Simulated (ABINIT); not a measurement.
## KCl (Sylvite): G0W0 with ABINIT, start to end

How does a plane-wave GW calculation on KCl (Sylvite) run from the first input to the gap?

Method: PBE and many-body steps on it, plane waves, in ABINIT 10.8.3.

## 1. Starting point

Symmetry: Fm-3m, No. 225, cubic system. The conventional cell has a = 6.293 Å, b = 6.293 Å, c = 6.293 Å, α = 90.00°, β = 90.00°, γ = 90.00°. Nearest to K lie 6 Cl at 3.15 Å. Nearest to Cl lie 6 K at 3.15 Å. Farther neighbours and most contacts between anions are not listed.

The cell and positions come from the Crystallography Open Database and are kept as given unless a step says otherwise.

## 2. Ground state

This step: ABINIT 10.8.3; DFT, PBE, plane waves, norm-conserving pseudopotentials.

The ground-state density comes first.

The input, run.abi:

```
acell 3*1.0 Angstrom
rprim 
  -0.000000000000 3.146470000000 3.146470000000
  3.146470000000 0.000000000000 3.146470000000
  3.146470000000 3.146470000000 -0.000000000000
ntypat 2
znucl 19 17
natom 2
typat 1 2
xred 
  0.000000000000 0.000000000000 0.000000000000
  0.500000000000 0.500000000000 0.500000000000
pp_dirpath "pseudos"
pseudos "K.upf, Cl.upf"
ecut 33
ngkpt 6 6 6
nshiftk 1
shiftk 0 0 0
kptopt 1
chksymbreak 0
nband 13
occopt 1
tolvrs 1e-10
nstep 60
prtwf 0
optforces 0
optstress 0
indata_prefix "in"
outdata_prefix "out"
tmpdata_prefix "tmp"
```

Command:

```bash
> OMP_NUM_THREADS=1 mpirun -n 4 abinit run.abi > log
```

Numbers of over 12 decimals in the logs are rounded to 6 here.

The log of the run:

```text
.Version 10.8.3 of ABINIT. v10.8.2 released Aug 2026.

 Symmetries : space group Fm -3 m (#225); Bravais cF (face-center cubic)
================================================================================
 Values of the parameters that define the memory need of the present run
     intxc =       0    ionmov =       0      iscf =       7    lmnmax =       6
     lnmax =       6     mgfft =      45  mpssoang =       3    mqgrid =    3001
     natom =       2  nloc_mem =       1    nspden =       1   nspinor =       1
    nsppol =       1      nsym =      48    n1xccc =    2501    ntypat =       2
    occopt =       1   xclevel =       2
-    mband =          13        mffmem =           1         mkmem =           4
       mpw =        3823          nfft =       91125          nkpt =          16
================================================================================
  Rough estimation (10% accuracy) of disk space for files :
================================================================================

--------------------------------------------------------------------------------
------------- Echo of variables that govern the present computation ------------
--------------------------------------------------------------------------------
 -outvars: echo values of preprocessed input variables --------
            acell      1.8897261259E+00  1.8897261259E+00  1.8897261259E+00 Bohr

      chksymbreak           0
             ecut      3.30000000E+01 Hartree
-          fftalg         312

              ixc     -101130
              kpt      0.00000000E+00  0.00000000E+00  0.00000000E+00
                       1.66666667E-01  0.00000000E+00  0.00000000E+00
                       3.33333333E-01  0.00000000E+00  0.00000000E+00
                       5.00000000E-01  0.00000000E+00  0.00000000E+00
                       1.66666667E-01  1.66666667E-01  0.00000000E+00
                       3.33333333E-01  1.66666667E-01  0.00000000E+00
                       5.00000000E-01  1.66666667E-01  0.00000000E+00
                      -3.33333333E-01  1.66666667E-01  0.00000000E+00
                      -1.66666667E-01  1.66666667E-01  0.00000000E+00
   [... 5 further rows ...]
                      -3.33333333E-01  3.33333333E-01  1.66666667E-01
                      -3.33333333E-01  5.00000000E-01  1.66666667E-01
         kptrlatt        6    0    0      0    6    0      0    0    6
          kptrlen      5.04531993E+01
P           mkmem           4
            natom           2
            nband          13
            ngfft          45      45      45
             nkpt          16
            nstep          60
             nsym          48
           ntypat           2
              occ      2.000000  2.000000  2.000000  2.000000  2.000000  2.000000
                       2.000000  2.000000  0.000000  0.000000  0.000000  0.000000
                       0.000000
        optforces           0
        optstress           0
            prtwf           0
            rprim     -0.0000000000E+00  3.1464700000E+00  3.1464700000E+00
[...]
spgroup         225

           tolvrs      1.00000000E-10

             xred      0.0000000000E+00  0.0000000000E+00  0.0000000000E+00
[...]
znucl       19.00000   17.00000

================================================================================

 chkinp: Checking input parameters for consistency.

================================================================================
== DATASET  1 ==================================================================
-   mpi_nproc: 4, omp_nthreads: 1 (-1 if OMP is not activated)

--- !DatasetInfo
iteration_state: {dtset: 1, }
dimensions: {natom: 2, nkpt: 16, mband: 13, nsppol: 1, nspinor: 1, nspden: 1, mpw: 3823, }
cutoff_energies: {ecut:  33.0, pawecutdg:  -1.0, }
electrons: {nelect:   1.60000000E+01, charge:   0.00000000E+00, occopt:   1.00000000E+00, tsmear:   1.00000000E-02, }

 Real(R)+Recip(G) space primitive vectors, cartesian coordinates (Bohr,Bohr^-1):
 R(1)=  0.0000000  5.9459666  5.9459666  G(1)= -0.0840906  0.0840906  0.0840906
 R(2)=  5.9459666  0.0000000  5.9459666  G(2)=  0.0840906 -0.0840906  0.0840906
 R(3)=  5.9459666  5.9459666  0.0000000  G(3)=  0.0840906  0.0840906 -0.0840906
 Unit cell volume ucvol=  4.2043357E+02 bohr^3
 Angles (23,13,12)=  6.00000000E+01  6.00000000E+01  6.00000000E+01 degrees

 getcut: wavevector=  0.0000  0.0000  0.0000  ngfft=  45  45  45
         ecut(hartree)=     33.000   => boxcut(ratio)=   2.02345

--- Pseudopotential description ------------------------------------------------
- K Generated using ONCVPSP code by D. R. Hamann
- 19.00000   9.00000  171031                  znucl, zion, pspdat
12 -101130 2 -1 2222                          pspcod,pspxc,lmax,lloc,mmax
     nproj     2     2     2
  pspatm : epsatm=    8.42413758
         --- l  ekb(1:nproj) -->
[...]
pspatm: atomic psp has been read  and splines computed

- Cl Generated using ONCVPSP code by D. R. Hamann
- 17.00000   7.00000  171031                  znucl, zion, pspdat
12 -101130 2 -1 1028                          pspcod,pspxc,lmax,lloc,mmax
     nproj     2     2     2
  pspatm : epsatm=    9.12776517
         --- l  ekb(1:nproj) -->
[...]
2   -2.938609   -0.805455
 pspatm: atomic psp has been read  and splines computed

   2.80830444E+02                                ecore*ucvol(ha*bohr**3)
--------------------------------------------------------------------------------

_setup2: Arith. and geom. avg. npw (full set) are    3805.801    3805.789

================================================================================

--- !BeginCycle
iteration_state: {dtset: 1, }
solver: {iscf: 7, nstep: 60, nline: 4, wfoptalg: 0, }
tolerances: {tolvrs: 1.00E-10, }

     iter   Etot(hartree)      deltaE(h)  residm     vres2
 ETOT  1  -46.572690663610    -4.657E+01 7.370E-02 1.561E+02
 ETOT  2  -46.596654800576    -2.396E-02 9.852E-03 1.309E+01
 ETOT  3  -46.598321616511    -1.667E-03 3.702E-03 1.157E+00
 ETOT  4  -46.598367069413    -4.545E-05 3.358E-03 6.410E-02
 ETOT  5  -46.598368205033    -1.136E-06 1.372E-03 9.405E-04
 ETOT  6  -46.598368229973    -2.494E-08 1.022E-03 8.148E-06
 ETOT  7  -46.598368230966    -9.932E-10 1.084E-03 5.356E-07
 ETOT  8  -46.598368231011    -4.533E-11 5.155E-04 5.823E-09
 ETOT  9  -46.598368231012    -8.455E-13 5.050E-04 3.055E-10
 ETOT 10  -46.598368231012    -3.340E-13 2.059E-04 2.537E-12

 At SCF step   10       vres2   =  2.54E-12 < tolvrs=  1.00E-10 =>converged.

--- !ResultsGS
iteration_state: {dtset: 1, }
comment   : Summary of ground state results
lattice_vectors:
- [ -0.0000000,   5.9459666,   5.9459666, ]
- [  5.9459666,   0.0000000,   5.9459666, ]
- [  5.9459666,   5.9459666,  -0.0000000, ]
lattice_lengths: [   8.40887,    8.40887,    8.40887, ]
lattice_angles: [ 60.000,  60.000,  60.000, ] # degrees, (23, 13, 12)
lattice_volume:   4.2043357E+02
convergence: {deltae: -3.340E-13, res2:  2.537E-12, residm:  2.059E-04, diffor:  0.000E+00, }
etotal    :  -4.65983682E+01
entropy   :   0.00000000E+00
fermie    :  -8.50435789E-03
cartesian_stress_tensor: null
pressure_GPa: null
xred      :
- [  0.0000E+00,   0.0000E+00,   0.0000E+00,  K]
- [  5.0000E-01,   5.0000E-01,   5.0000E-01, Cl]
cartesian_forces: null
force_length_stats: {min: null, max: null, mean: null, }

 Integrated electronic density in atomic spheres:
 ------------------------------------------------
 Atom  Sphere_radius  Integrated_density
    1        2.00000          6.91065232
    2        2.00000          5.11724944
================================================================================

 ----iterations are completed or convergence reached----

 Mean square residual over all n,k,spin=   31.548E-07; max=  20.590E-05
 reduced coordinates (array xred) for    2 atoms
       0.000000000000      0.000000000000      0.000000000000
       0.500000000000      0.500000000000      0.500000000000
 rms dE/dt=  0.0000E+00; max dE/dt=  0.0000E+00; dE/dt below (all hartree)
    1       0.000000000000      0.000000000000      0.000000000000
    2       0.000000000000      0.000000000000      0.000000000000

 cartesian coordinates (angstrom) at end:
    1      0.000000     0.000000     0.000000
    2      3.146470     3.146470     3.146470
 length scales=  1.889726125908  1.889726125908  1.889726125908 bohr
              =  1.000000000000  1.000000000000  1.000000000000 angstroms
 prteigrs : about to open file out_EIG
 Fermi (or HOMO) energy (hartree) =  -0.00850   Average Vxc (hartree)=  -0.28070
 Eigenvalues (hartree) for nkpt=  16  k points:
 kpt#   1, nband= 13, wtk=  0.00463, kpt=  0.0000  0.0000  0.0000 (reduced coord)
  -1.00793   -0.45382   -0.40010   -0.40010   -0.40010   -0.00850   -0.00850   -0.00850
   0.18221    0.29896    0.29896    0.29896    0.33049
 prteigrs : prtvol=0 or 1, do not print more k-points.

--- !EnergyTerms
iteration_state     : {dtset: 1, }
comment             : Components of total free energy in Hartree
kinetic             :  1.59178987439124E+01
hartree             :  9.94220084210280E+00
xc                  : -1.09376488268514E+01
Ewald energy        : -3.08334400012199E+01
psp_core            :  6.67954381446766E-01
local_psp           : -3.77938247955532E+01
non_local_psp       :  6.43849142515018E+00
total_energy        : -4.65983682310124E+01
total_energy_eV     : -1.26800619636653E+03
band_energy         : -5.47274576956233E+00

== END DATASET(S) ==============================================================
================================================================================

 -outvars: echo values of variables after computation  --------
           etotal     -4.6598368231E+01
            nband          13
             nkpt          16
          spgroup         225
 [... the other variables as echoed above ...]

 Calculation completed.
```

Wall time 11 s (4 MPI ranks of Arm Neoverse V1, shared host); peak memory 0.32 GiB; 42 s of CPU time.

This step gave:

- total energy: -1268.0062 eV
- gap: 5.189 eV
- k of the valence top: 0, 0, 0
- k of the conduction bottom: 0, 0, 0
- least direct gap: 5.189 eV

The gap is direct, at Γ.

(Part 1 of 3 ends here.)

[Paths, hosts, dates, memory and timing lines, banners, echoed tables and standing remarks are left out of the program output.]

[Logs are printed without paths, hosts, clocks, repeated set-up lines and the standing remarks that a program may print on its own settings, such as how far it seeks lower states.]

[Runs of the session that timed out or met a known fault of the program may be left out.]

[Hosts, paths, dates, database ids (printed as entryN), source tags and the programs' standing remarks are cut or masked in the printed files.]

[G0W0 gaps are taken among the corrected bands and points alone; a level outside them can change the order at an edge.]

[Where the unnamed code stands beside ABINIT at settings called matched, ABINIT's density can come from a denser mesh and the files from another edition; pairs whose starting gaps differed by over 0.03 eV were left out, so agreement reads better than it is.]
